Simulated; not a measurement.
## V_O-H in SiO2 (P3_121), charge +2

Aim: the structure, spin and electronic states of V_O-H in SiO2 (P3_121) with charge +2. The model is a cell of 72 host atoms with 1 O taken out and 1 H put in.

Calculated with an electronic-structure code; plane-wave PAW DFT, r2SCAN; relaxation and single points of a defect supercell at fixed charge in a uniform background.

## (1) Set-up

The cell holds 72 atoms: 24 Si, 47 O and 1 H. Its edges and angles: a = 9.842 Å, b = 9.842 Å, c = 10.833 Å, α = 90.0°, β = 90.0°, γ = 120.0°. It derives from SiO2 (space group P3_121). Nearest the centre at fractional (0.293, 0.428, 0.559): H72 at 0.09 Å, Si10 at 1.61 Å, Si29 at 1.62 Å, O15 at 2.62 Å, O33 at 2.62 Å, O9 at 2.62 Å, O34 at 2.64 Å, O4 at 2.65 Å. The cell carries charge +2.

Structure file:

```xyz
72
Lattice="9.8422 0.0000 0.0000 -4.9211 8.5236 0.0000 0.0000 0.0000 10.8331" Properties=species:S:1:pos:R:3 pbc="T T T"
Si    1.3066    2.2631    0.0000
Si   -1.1539    1.9987    3.6110
Si    2.3079    0.0000    1.8055
O     0.3072    1.7610    4.2497
O     0.7818    3.6474    0.6387
O    -1.0891    3.1152    2.4442
O     1.3715    1.1466    1.1668
O     3.2424    0.6144    2.9723
O     2.7678    2.5008    4.7778
Si    1.3066    2.2631    5.4165
Si   -1.1539    1.9987    9.0276
Si    2.3079    0.0000    7.2220
O     0.3072    1.7610    9.6663
O    -1.0891    3.1152    7.8608
O     1.3715    1.1466    6.5833
O     3.2424    0.6144    8.3889
O     2.7678    2.5008   10.1944
Si   -1.1539    6.5249    0.0000
Si   -3.6145    6.2605    3.6110
Si   -0.1527    4.2618    1.8055
O    -2.1533    6.0228    4.2497
O    -1.6787    7.9092    0.6387
O    -3.5496    7.3770    2.4442
O    -1.0891    5.4084    1.1668
O     0.7818    4.8762    2.9723
O     0.3072    6.7626    4.7778
Si   -1.1539    6.5249    5.4165
Si   -3.6145    6.2605    9.0276
Si   -0.1527    4.2618    7.2220
O    -2.1533    6.0228    9.6663
O    -1.6787    7.9092    6.0552
O    -3.5496    7.3770    7.8608
O    -1.0891    5.4084    6.5833
O     0.7818    4.8762    8.3889
O     0.3072    6.7626   10.1944
Si    6.2277    2.2631    0.0000
Si    3.7672    1.9987    3.6110
Si    7.2290    0.0000    1.8055
O     5.2283    1.7610    4.2497
O     5.7029    3.6474    0.6387
O     3.8320    3.1152    2.4442
O     6.2926    1.1466    1.1668
O     8.1635    0.6144    2.9723
O     7.6889    2.5008    4.7778
Si    6.2277    2.2631    5.4165
Si    3.7672    1.9987    9.0276
Si    7.2290    0.0000    7.2220
O     5.2283    1.7610    9.6663
O     5.7029    3.6474    6.0552
O     3.8320    3.1152    7.8608
O     6.2926    1.1466    6.5833
O     8.1635    0.6144    8.3889
O     7.6889    2.5008   10.1944
Si    3.7672    6.5249    0.0000
Si    1.3066    6.2605    3.6110
Si    4.7684    4.2618    1.8055
O     2.7678    6.0228    4.2497
O     3.2424    7.9092    0.6387
O     1.3715    7.3770    2.4442
O     3.8320    5.4084    1.1668
O     5.7029    4.8762    2.9723
O     5.2283    6.7626    4.7778
Si    3.7672    6.5249    5.4165
Si    1.3066    6.2605    9.0276
Si    4.7684    4.2618    7.2220
O     2.7678    6.0228    9.6663
O     3.2424    7.9092    6.0552
O     1.3715    7.3770    7.8608
O     3.8320    5.4084    6.5833
O     5.7029    4.8762    8.3889
O     5.2283    6.7626   10.1944
H     0.7522    3.7229    6.0918
```

The host's dielectric constants go in as inputs: (2.49, 2.49, 2.52) for the electrons alone, (4.64, 4.64, 4.86) with the ions, computed on the host (DFPT, PBEsol, on the r2SCAN cell), and a cell off the functional's own equilibrium shifts the ionic part.

The cell's shortest repeat is 9.8 Å.

Spin is on, and the cell's moment is fixed at 1 μB.

## (2) Relaxing the atoms, r2SCAN

Each atom starts 0.05 Å or so off its site in a random direction. Forces are taken at one point at (¼, ¼, ¼). The cell holds 2 electrons fewer than the neutral one, with a uniform background that keeps it neutral on the whole. The electron count is odd, so at least one spin is unpaired; this run locks the moment at 1 μB.

A first try with fixed occupations did not converge (105 cycles in all, 2.4 min). This run has a Fermi–Dirac width of 0.01 eV.

Contents of qp2_M1.relax_smeared/input.yaml:

```yaml
crystal:
  lattice:
    - [4.92110207, 0.0, 0.0]
    - [-2.46055103, 4.2617994, 0.0]
    - [0.0, 0.0, 5.41653476]
  atoms:
    - { symbol: Si, position: [0.53102872, 0.53102872, 0.0] }
    - { symbol: Si, position: [0.0, 0.46897128, 0.66666667] }
    - { symbol: Si, position: [0.46897128, 0.0, 0.33333333] }
    - { symbol: O, position: [0.26903805, 0.413213, 0.78458424] }
    - { symbol: O, position: [0.586787, 0.85582505, 0.11791757] }
    - { symbol: O, position: [0.14417495, 0.73096195, 0.4512509] }
    - { symbol: O, position: [0.413213, 0.26903805, 0.21541576] }
    - { symbol: O, position: [0.73096195, 0.14417495, 0.5487491] }
    - { symbol: O, position: [0.85582505, 0.586787, 0.88208243] }
  supercell: [2, 2, 2]
  defects:
    - { vacancy: 13 }
    - { interstitial: { symbol: H, position: [0.294817, 0.436772, 0.562337] } }
total_charge: 2
basis:
  ecutwfc: 500
  xc_grid: 2
hamiltonian:
  xc: r2scan
  pseudopotentials: { kind: paw, paw: { folder: soft_1 } }
kpoints:
  mp_grid: { grid: [1, 1, 1], shift: [0.25, 0.25, 0.25] }
magnetization:
  spin_polarized: true
  initial_magnetization: 1
  spin_locking: { lock_magnetization: hard }
scf:
  occupations: { method: fermi_dirac, width: 0.01 }
  max_iter: 60
output:
  forces: true
  charged_corrections:
    epsilon: [2.49, 2.49, 2.52]
    static_epsilon: [4.64, 4.64, 4.86]
    defect_position: [0.293394, 0.427913, 0.558959]
relax:
  f_tol: 0.02
  max_steps: 80
  random_displacement: { amplitude: 0.05, seed: 9248 }
checkpoint:
  write: "../qp2_M1.relax_smeared.run"
  compress: false
  write_wavefunctions: true
  write_every: 100000
```

Launch:

```console
dft run input.yaml --threads 8 --pin off --max-ram 15073MiB --backend cpu --events-out ev --progress --plain --runs-dir out
```

Numbers of over 12 decimals in the logs are rounded to 6 here.

The log of the run:

```text
[... repeated set-up lines and file paths are left out, and long positions are rounded to six places ...]
Warning: This run holds its total moment fixed (magnetization.spin_locking.lock_magnetization: hard) and mixes its density by anderson or broyden (scf.mixing.algorithm, typed or taken by auto). [...]
Engine: dft, aarch64-unknown-linux-gnu
Pseudopotentials: kind: paw
Pseudopotential: Si, paw, valence charge 4, recommended cutoff 500 eV (meta_gga), soft_1/Si.paw
Pseudopotential: O, paw, valence charge 6, recommended cutoff 500 eV (meta_gga), soft_1/O.paw
Pseudopotential: H, paw, valence charge 1, recommended cutoff 500 eV (meta_gga), soft_1/H.paw
Functional definition: r2SCAN
  parameter k0 = 0.174
  parameter k1 = 0.065
  parameter a1 = 4.9479
  exchange = r2scan_x(k0 = k0, k1 = k1, a1 = a1)
  correlation = r2scan_c
Crystal: 72 atoms, lattice volume = 908.797 Å³
Basis set: ecut = 500 eV, 23025 PW (Γ), exchange–correlation on 144×144×160 points (8 copies of the dense FFT grid, shifted against one another)
Bands: 261, of which v1, the nominal top of the filled ones, is band 189 counted from 1 (188 counted from 0)
Symmetry: 1 space group operations
k-points: 1
Non-local potential: Si, projectors of the file, l = 0: 2, l = 1: 2, l = 2: 1
Non-local potential: O, projectors of the file, l = 0: 2, l = 1: 2, l = 2: 1
Non-local potential: H, projectors of the file, l = 0: 2, l = 1: 1
PAW form: soft (Blöchl's): semilocal exchange-correlation on the pseudo side does not see the compensation charge
PAW frozen core: Si, regenerated for the run's functional (the file was generated under x = pbe(κ = 0.804, μ = 0.219515), c = pbe(β = 0.066725))
PAW frozen core: O, regenerated for the run's functional (the file was generated under x = pbe(κ = 0.804, μ = 0.219515), c = pbe(β = 0.066725))
PAW one-centre angular grid: Si, 302 points (default); XC on 160 Gauss nodes
PAW one-centre angular grid: O, 302 points (default); XC on 160 Gauss nodes
PAW one-centre angular grid: H, 302 points (default); XC on 160 Gauss nodes
Initial density: superposition of atomic densities (chi_scale 0.1, normalization cell, long waves kept (reshape's long-wave potential 0.27 eV rms))
Starting moments: Σ|m| = 1 μB on 72 of 72 sites
Initial wavefunctions: pseudopotential atomic-orbital guess
Functional: x = r2scan, c = r2scan; τ floored in thin density (d = 2e-4 eV/Å³)
SCF iter   1: F=—  HF=-42205.551216 eV  |F-HF|=—  |Δ(HF+E_count)|=         —  Δρ=6.95e-2 (↑6.95e-2 ↓6.90e-2)  dr2=1.58e2  dr2_τ=4.21e0  dr2_m=2.28e-1  M=1.000 μB ∫|m|=1.034 μB  β_m=1.20  ethr=3.10e-3  ⟨swp⟩=6.0  Hψ=2346  notcnv=0  defer=82
preconditioner: auto → Resta (q_TF=auto, 2.356 Å⁻¹)  ε∞=2.6  [insulator: Δε(μ)=0.072 eV  Ē_g=19.037 eV  σ=0.010 eV  W_gap=0.95  n_scr=212 (ndim 8)  ℏωp=23.9 eV  f_vac=0.003  D(μ)=5.24/eV (n_scr^D=20)  ε∞_Penn≈2.6]
spin=Collinear: Resta preconditioning applied to the charge; magnetization (m = ρ↑ − ρ↓) channel mixes plain (no charge-response kernel on spin).
SCF iter   2: F=—  HF=-42172.518965 eV  |F-HF|=—  |Δ(HF+E_count)|=    3.30e1  Δρ=3.45e-2 (↑3.31e-2 ↓3.45e-2)  dr2=3.89e1  dr2_τ=4.96e-1  dr2_m=3.16e-1  M=1.000 μB ∫|m|=1.206 μB  β_m=1.20  ethr=3.10e-3  ⟨swp⟩=3.0  Hψ=996  notcnv=0  defer=136  κ⁻¹=1.0e0(r=1)
SCF iter   3: F=—  HF=-42169.187433 eV  |F-HF|=—  |Δ(HF+E_count)|=    3.33e0  Δρ=2.00e-2 (↑1.75e-2 ↓2.00e-2)  dr2=6.41e0  dr2_τ=1.44e-1  dr2_m=4.69e-1  M=1.000 μB ∫|m|=1.371 μB  β_m=1.20  ethr=3.10e-3  ⟨swp⟩=3.5  Hψ=781  notcnv=0  defer=136  κ⁻¹=1.4e-1(r=2)
SCF iter   4: F=—  HF=-42169.976019 eV  |F-HF|=—  |Δ(HF+E_count)|=   7.89e-1  Δρ=1.58e-2 (↑1.27e-2 ↓1.58e-2)  dr2=3.85e0  dr2_τ=8.17e-2  dr2_m=2.12e-1  M=1.000 μB ∫|m|=1.321 μB  β_m=1.20  ethr=1.70e-3  ⟨swp⟩=2.0  Hψ=763  notcnv=0  defer=136  κ⁻¹=4.0e-2(r=3)
SCF iter   5: F=—  HF=-42170.029415 eV  |F-HF|=—  |Δ(HF+E_count)|=   5.34e-2  Δρ=1.06e-2 (↑9.83e-3 ↓1.06e-2)  dr2=1.66e0  dr2_τ=4.22e-2  dr2_m=6.94e-2  M=1.000 μB ∫|m|=1.161 μB  β_m=1.20  ethr=1.02e-3  ⟨swp⟩=2.5  Hψ=389  notcnv=0  defer=136  κ⁻¹=1.5e-2(r=4)
SCF iter   6: F=—  HF=-42170.298140 eV  |F-HF|=—  |Δ(HF+E_count)|=   2.69e-1  Δρ=7.87e-3 (↑4.12e-3 ↓7.87e-3)  dr2=8.79e-1  dr2_τ=1.87e-2  dr2_m=1.03e-1  M=1.000 μB ∫|m|=1.212 μB  β_m=1.20  ethr=4.39e-4  ⟨swp⟩=2.0  Hψ=394  notcnv=0  defer=136  κ⁻¹=7.0e-3(r=5)
SCF iter   7: F=—  HF=-42170.343925 eV  |F-HF|=—  |Δ(HF+E_count)|=   4.58e-2  Δρ=6.60e-3 (↑1.69e-3 ↓6.60e-3)  dr2=6.60e-1  dr2_τ=1.08e-2  dr2_m=8.46e-2  M=1.000 μB ∫|m|=1.187 μB  β_m=1.20  ethr=2.33e-4  ⟨swp⟩=2.0  Hψ=502  notcnv=0  defer=136  κ⁻¹=3.7e-3(r=6)
SCF iter   8: F=—  HF=-42170.362255 eV  |F-HF|=—  |Δ(HF+E_count)|=   1.83e-2  Δρ=6.67e-3 (↑1.24e-3 ↓6.67e-3)  dr2=6.18e-1  dr2_τ=1.10e-2  dr2_m=9.58e-2  M=1.000 μB ∫|m|=1.222 μB  β_m=1.20  ethr=1.75e-4  ⟨swp⟩=2.5  Hψ=389  notcnv=0  defer=136  κ⁻¹=2.7e-3(r=7)
SCF iter   9: F=—  HF=-42170.358100 eV  |F-HF|=—  |Δ(HF+E_count)|=   4.16e-3  Δρ=2.83e-3 (↑7.29e-4 ↓2.83e-3)  dr2=1.17e-1  dr2_τ=1.96e-3  dr2_m=1.59e-2  M=1.000 μB ∫|m|=1.160 μB  β_m=1.20  ethr=1.64e-4  ⟨swp⟩=2.5  Hψ=497  notcnv=0  defer=136  κ⁻¹=3.0e-4(r=8)
SCF iter  10: F=—  HF=-42170.358823 eV  |F-HF|=—  |Δ(HF+E_count)|=   7.23e-4  Δρ=1.44e-3 (↑5.88e-4 ↓1.44e-3)  dr2=3.09e-2  dr2_τ=5.62e-4  dr2_m=3.83e-3  M=1.000 μB ∫|m|=1.160 μB  β_m=1.20  ethr=3.10e-5  ⟨swp⟩=1.5  Hψ=387  notcnv=0  defer=136  κ⁻¹=3.3e-4(r=8)
SCF iter  11: F=—  HF=-42170.360958 eV  |F-HF|=—  |Δ(HF+E_count)|=   2.14e-3  Δρ=1.58e-3 (↑4.79e-4 ↓1.58e-3)  dr2=3.83e-2  dr2_τ=5.85e-4  dr2_m=4.64e-3  M=1.000 μB ∫|m|=1.160 μB  β_m=1.20  ethr=8.20e-6  ⟨swp⟩=2.0  Hψ=517  notcnv=0  defer=136  κ⁻¹=1.7e-4(r=8)
SCF iter  12: F=—  HF=-42170.363325 eV  |F-HF|=—  |Δ(HF+E_count)|=   2.37e-3  Δρ=7.98e-4 (↑2.46e-4 ↓7.98e-4)  dr2=6.94e-3  dr2_τ=1.67e-4  dr2_m=1.49e-3  M=1.000 μB ∫|m|=1.155 μB  β_m=1.20  ethr=8.20e-6  ⟨swp⟩=3.0  Hψ=396  notcnv=0  defer=136  κ⁻¹=1.4e-4(r=8)
SCF iter  13: F=—  HF=-42170.364952 eV  |F-HF|=—  |Δ(HF+E_count)|=   1.63e-3  Δρ=1.15e-3 (↑1.78e-4 ↓1.15e-3)  dr2=1.89e-2  dr2_τ=2.87e-4  dr2_m=2.69e-3  M=1.000 μB ∫|m|=1.157 μB  β_m=1.20  ethr=1.84e-6  ⟨swp⟩=1.5  Hψ=503  notcnv=0  defer=136  κ⁻¹=1.4e-4(r=8)
SCF iter  14: F=—  HF=-42170.364812 eV  |F-HF|=—  |Δ(HF+E_count)|=   1.39e-4  Δρ=5.32e-4 (↑1.03e-4 ↓5.32e-4)  dr2=4.13e-3  dr2_τ=6.21e-5  dr2_m=5.86e-4  M=1.000 μB ∫|m|=1.157 μB  β_m=1.20  ethr=1.84e-6  ⟨swp⟩=1.5  Hψ=387  notcnv=0  defer=136  κ⁻¹=1.5e-4(r=8)
[...]
relax step   5: F+E_penalty+E_count = -42173.65219228 eV  Δ(F+E_penalty+E_count) = -8.672e-2 eV  max|allowed force component| = 1.684e-1 eV/Å  Δτ_max = 0.0496 Å  (16 SCF iters, dr2 threshold 1.00e-4 eV, accepted)
relax step   6: F+E_penalty+E_count = -42173.65721849 eV  Δ(F+E_penalty+E_count) = -5.026e-3 eV  max|allowed force component| = 1.018e-1 eV/Å  Δτ_max = 0.0289 Å  (15 SCF iters, dr2 threshold 1.77e-6 eV, accepted)
relax step   7: F+E_penalty+E_count = -42173.66186567 eV  Δ(F+E_penalty+E_count) = -4.647e-3 eV  max|allowed force component| = 3.651e-2 eV/Å  Δτ_max = 0.0289 Å  (14 SCF iters, dr2 threshold 6.48e-7 eV, accepted)
relax step   8: F+E_penalty+E_count = -42173.66224549 eV  Δ(F+E_penalty+E_count) = -3.798e-4 eV  max|allowed force component| = 5.587e-2 eV/Å  Δτ_max = 0.0113 Å  (14 SCF iters, accepted)
relax step   9: F+E_penalty+E_count = -42173.66243376 eV  Δ(F+E_penalty+E_count) = -1.883e-4 eV  max|allowed force component| = 1.665e-2 eV/Å  Δτ_max = 0.0145 Å  (11 SCF iters, dr2 threshold 4.02e-7 eV, accepted)
iter 1 solved again at ethr=7.55e-12 eV; its pass at ethr=3.10e-3 eV (dr2=2.85e-8 eV) is discarded
SCF iter   1: F=—  HF=-42173.662434 eV  |F-HF|=—  |Δ(HF+E_count)|=         —  Δρ=1.27e-6 (↑1.05e-6 ↓1.27e-6)  dr2=2.86e-8  dr2_τ=6.97e-10  dr2_m=1.27e-9  M=1.000 μB ∫|m|=1.160 μB  β_m=1.20  ethr=7.55e-12  ⟨swp⟩=1.0  Hψ=1456  notcnv=0  defer=126
SCF iter   2: F=-42173.662434 eV  HF=-42173.662434 eV  |F-HF|=1.74e-8  |Δ(HF+E_count)|=   1.22e-8  Δρ=8.03e-7 (↑7.86e-7 ↓8.03e-7)  dr2=1.45e-8  dr2_τ=3.06e-10  dr2_m=1.53e-10  M=1.000 μB ∫|m|=1.160 μB  ethr=7.55e-12  ⟨swp⟩=1.5  Hψ=1157  notcnv=0
SCF 10 converged in 2 iterations: F = -42173.662434 eV  dr2 = 1.45e-8
relax step  10: F+E_penalty+E_count = -42173.66243376 eV  Δ(F+E_penalty+E_count) = -5.377e-9 eV  max|allowed force component| = 1.665e-2 eV/Å  Δτ_max = 0.0000 Å  (2 SCF iters, accepted)
NSCF: frozen V_eff on 1 k-points
the band table was solved once a step of the walk had ended and its energy, with any forces and stress, was formed, with the checks that follow a solve (2548 applications of the Hamiltonian). They found nothing against the state; [...]
iter 1 solved again at ethr=3.86e-12 eV; its pass at ethr=3.10e-3 eV (dr2=1.45e-8 eV) is discarded
SCF iter   1: F=—  HF=-42173.662434 eV  |F-HF|=—  |Δ(HF+E_count)|=         —  Δρ=8.03e-7 (↑7.86e-7 ↓8.03e-7)  dr2=1.45e-8  dr2_τ=3.06e-10  dr2_m=1.54e-10  M=1.000 μB ∫|m|=1.160 μB  β_m=1.20  ethr=3.86e-12  ⟨swp⟩=2.0  Hψ=1824  notcnv=0
SCF iter   2: F=-42173.662434 eV  HF=-42173.662434 eV  |F-HF|=1.12e-8  |Δ(HF+E_count)|=   7.79e-9  Δρ=5.94e-7 (↑5.81e-7 ↓5.94e-7)  dr2=8.53e-9  dr2_τ=1.68e-10  dr2_m=1.01e-10  M=1.000 μB ∫|m|=1.160 μB  ethr=3.85e-12  ⟨swp⟩=2.0  Hψ=907  notcnv=0
SCF 11 converged in 2 iterations: F = -42173.662434 eV  dr2 = 8.53e-9
NSCF: frozen V_eff on 1 k-points
the band table was solved once a step of the walk had ended and its energy, with any forces and stress, was formed, with the checks that follow a solve (1848 applications of the Hamiltonian). They found nothing against the state; [...]
SCF converged after 2 iterations
Stability not checked: this state was not tested for a lower state beside it, because the mixer in use, unlike msr1, does not test its closes by its own steps (another_mixer; see scf.mixing.algorithm and scf.lower_state_search)
Magnetization: 1.0000 μB (189.0000 up, 188.0000 down)
Absolute magnetization: 1.1595 μB (∫|ρ↑−ρ↓|, with the PAW one-centre terms)
Spin contamination: 0.0006 ħ² per cell (⟨S²⟩ above its minimum at these occupations)
Per-site moments (μB) at R_I (Å): [(-0.000448531, 0.665374), (-0.000418169, 0.663008), (-0.000571234, 0.664308), [... 69 left out ...]
Free energy (F): -42173.662434 eV
Harris-Foulkes:  -42173.662434 eV  (|F-HF|=1.12e-8)
Internal energy: -42173.649949 eV  (E = F + TS)
E sigma→0 (E₀):  -42173.656192 eV
Entropy (-TS):   -0.012484 eV (-0.173 meV/atom)
Fermi energy:    1.929123 (↑ 4.595119, ↓ 1.929112) eV
--- Per-component energies (eV) ---
  E_band       = -1954.275539
  E_kinetic    = 9207.298362
  E_local      = -23234.871162  (includes V_loc(G=0)·N_el)
  E_nonlocal   = 2934.514335
  E_hartree    = 8539.668993
  E_xc         = -4637.490959
  E_vxc        = -6102.588981  (∫ρ·V_xc dr)
  E_paw        = -20235.338632  (= ΣΔE_a)
  E_vpaw       = -2219.917451  (= ΣTr[D̂ρ^β])
  E_aug_tail   = 0.013308  (compensation charges beyond the density's cutoff)
  E_vtau       = 381.938158  (kinetic-family band-sum trace: ∫τ·v_τ [+ j·A + Jᵃ·Aᵃ] dr)
  E_ewald      = -14744.108567
  E_core_change = -3.335627  (= ΣΔE_core)
  E_smearing   = -0.012484  (= −TS)
  E_closure    = 0.000000  (closes the sum)
  E_deformation_potential = 23.551712  (in the stress; not in F)
  Σ components = -42173.662434   (vs F -42173.662434, Δ=0.00e0)
--- Forces (eV/Å), atoms counted from 1 ---
  atom   1  Si    -0.00024425     0.00168529     0.01584149
  atom   2  Si     0.01563848    -0.00344790     0.01664772
  [... 1 atom left out ...]
  atom   4  O     -0.00021442     0.00332918    -0.00508326
  [... 4 atoms left out ...]
  atom   9  O      0.00215336     0.00211504    -0.00009371
  atom  10  Si     0.00733313    -0.00039989    -0.00105900
  [... 3 atoms left out ...]
  atom  14  O      0.00068605     0.00100626    -0.00223305
  atom  15  O     -0.00395507    -0.00172810    -0.00065333
  [... 9 atoms left out ...]
  atom  25  O      0.00245909     0.00313927     0.00186260
  [... 3 atoms left out ...]
  atom  29  Si     0.00252713     0.00992757     0.00236913
  [... 3 atoms left out ...]
  atom  33  O     -0.00003496     0.00140520     0.00327450
  atom  34  O      0.00674029    -0.00174477     0.00149258
  [... 37 atoms left out ...]
  atom  72  H     -0.00902705    -0.01309348    -0.00797836
  max |Σ_I F_I| component: 9.87e-4 eV/Å
--- Charged-cell corrections in eV (Makov–Payne, q = +2.000 e, ε = [4.640, 4.640, 4.860]) ---
  F (periodic)     = -42173.662434  (uncorrected; the corrections below are reported, never added to it)
  E_corr1          = +1.791898  (monopole, q²α_M/2ε̄L, of the cell on which ε is isotropic)
  F Makov-Payne    = -42171.870536  (F + E_corr1; no measured alignment; for a localised charge, not one spread in a band: unchecked)
  no potential alignment in this run, which stands beside a crystal: run the host's input off dft write-host-input, and read the two finished runs by dft place-levels (neither reads a slab, a wire or a sheet, whose cell leaves a vacuum)
--- Band table (eV) ---
  k-point 0 ↑: bands = ["-18.3388", "-18.2181", "-18.1430", "-18.0918", [... 253 left out ...] "14.7844", "14.8506", "14.8915", "14.9541"]
  k-point 0 ↓: bands = ["-18.3217", "-18.2043", "-18.1083", "-18.0623", [... 253 left out ...] "14.7937", "14.8587", "14.9014", "14.9638"]
--- Relaxed structure (10 steps of the walk, 10 accepted, 0 SCFs on fresh bases) ---
  F+E_penalty+E_count = -42173.66243376 eV   max|allowed force component| = 1.665e-2 eV/Å
  atoms:
    - { symbol: Si, position: [0.265706, 0.267175, 0.002391] }
    - { symbol: Si, position: [-0.003776, 0.240779, 0.333395] }
    [... 1 atom left out ...]
    - { symbol: O, position: [0.132413, 0.219661, 0.400336] }
    [... 4 atoms left out ...]
    - { symbol: O, position: [0.428739, 0.302324, 0.440869] }
    - { symbol: Si, position: [0.263210, 0.255587, 0.499983] }
    [... 3 atoms left out ...]
    - { symbol: O, position: [0.073072, 0.354787, 0.720323] }
    - { symbol: O, position: [0.209433, 0.133377, 0.610314] }
    [... 9 atoms left out ...]
    - { symbol: O, position: [0.364588, 0.574273, 0.276711] }
    [... 3 atoms left out ...]
    - { symbol: Si, position: [0.232245, 0.499027, 0.673991] }
    [... 3 atoms left out ...]
    - { symbol: O, position: [0.211932, 0.619933, 0.592015] }
    - { symbol: O, position: [0.370072, 0.568975, 0.772267] }
    [... 37 atoms left out ...]
    - { symbol: H, position: [0.294179, 0.415003, 0.570527] }
```

It took 4.7 min on 8 threads of Arm Neoverse V2, shared host; peak memory 3.7 GiB; 36 min of CPU time.

Relaxation path:

| step | energy less that of the first step (eV) | largest force component (eV/Å) |
| --- | --- | --- |
| 1 | 0.0000 | 4.4136 |
| 2 | -1.8810 | 2.7338 |
| 3 | -3.1032 | 1.1567 |
| 4 | -3.2005 | 0.8479 |
| 5 | -3.2872 | 0.1684 |
| 6 | -3.2922 | 0.1018 |
| 7 | -3.2968 | 0.0365 |
| 8 | -3.2972 | 0.0559 |
| 9 | -3.2974 | 0.0167 |
| 10 | -3.2974 | 0.0167 |

The atoms that moved most (Å, from the sites as typed, ahead of the random displacement, the mean shift of all atoms taken out):

| atom | dx | dy | dz | length |
| --- | --- | --- | --- | --- |
| O33 | 0.125 | -0.132 | -0.174 | 0.252 |
| H72 | 0.101 | -0.194 | 0.084 | 0.234 |
| O4 | -0.084 | 0.103 | 0.083 | 0.157 |
| O14 | 0.063 | -0.099 | -0.062 | 0.133 |
| O31 | 0.024 | -0.079 | 0.077 | 0.113 |
| Si10 | 0.027 | -0.093 | -0.004 | 0.096 |
| O26 | 0.016 | 0.069 | -0.049 | 0.086 |
| O44 | -0.068 | 0.046 | -0.016 | 0.083 |

The largest force component ends at 0.0166 eV/Å, within the tolerance of 0.02 eV/Å. The energy fell by 3.30 eV, counted from the randomly displaced start.

Neighbours of the ideal centre at the end:

| atom | distance (Å) |
| --- | --- |
| H72 | 0.181 |
| Si29 | 1.681 |
| Si10 | 1.694 |
| O33 | 2.420 |
| O4 | 2.533 |
| O9 | 2.566 |
| O14 | 2.591 |
| O34 | 2.606 |
| O15 | 2.646 |

Neighbours of the added atoms: H72: Si10 1.63, Si29 1.68, O15 2.50 Å.

(Continued in part 2 of 2.)

[Logs are printed without paths, hosts, clocks, repeated set-up lines and the standing remarks that a program may print on its own settings, such as how far it seeks lower states.]

[Hosts, paths, dates, database ids (printed as entryN), source tags and the programs' standing remarks are cut or masked in the printed files.]

[A defect's name tells the site on which it was built; relaxed atoms can leave that site.]

[For some hosts the program warned that the k-mesh of the response run may be too coarse for force constants and the static dielectric constant; such warnings are not shown here.]
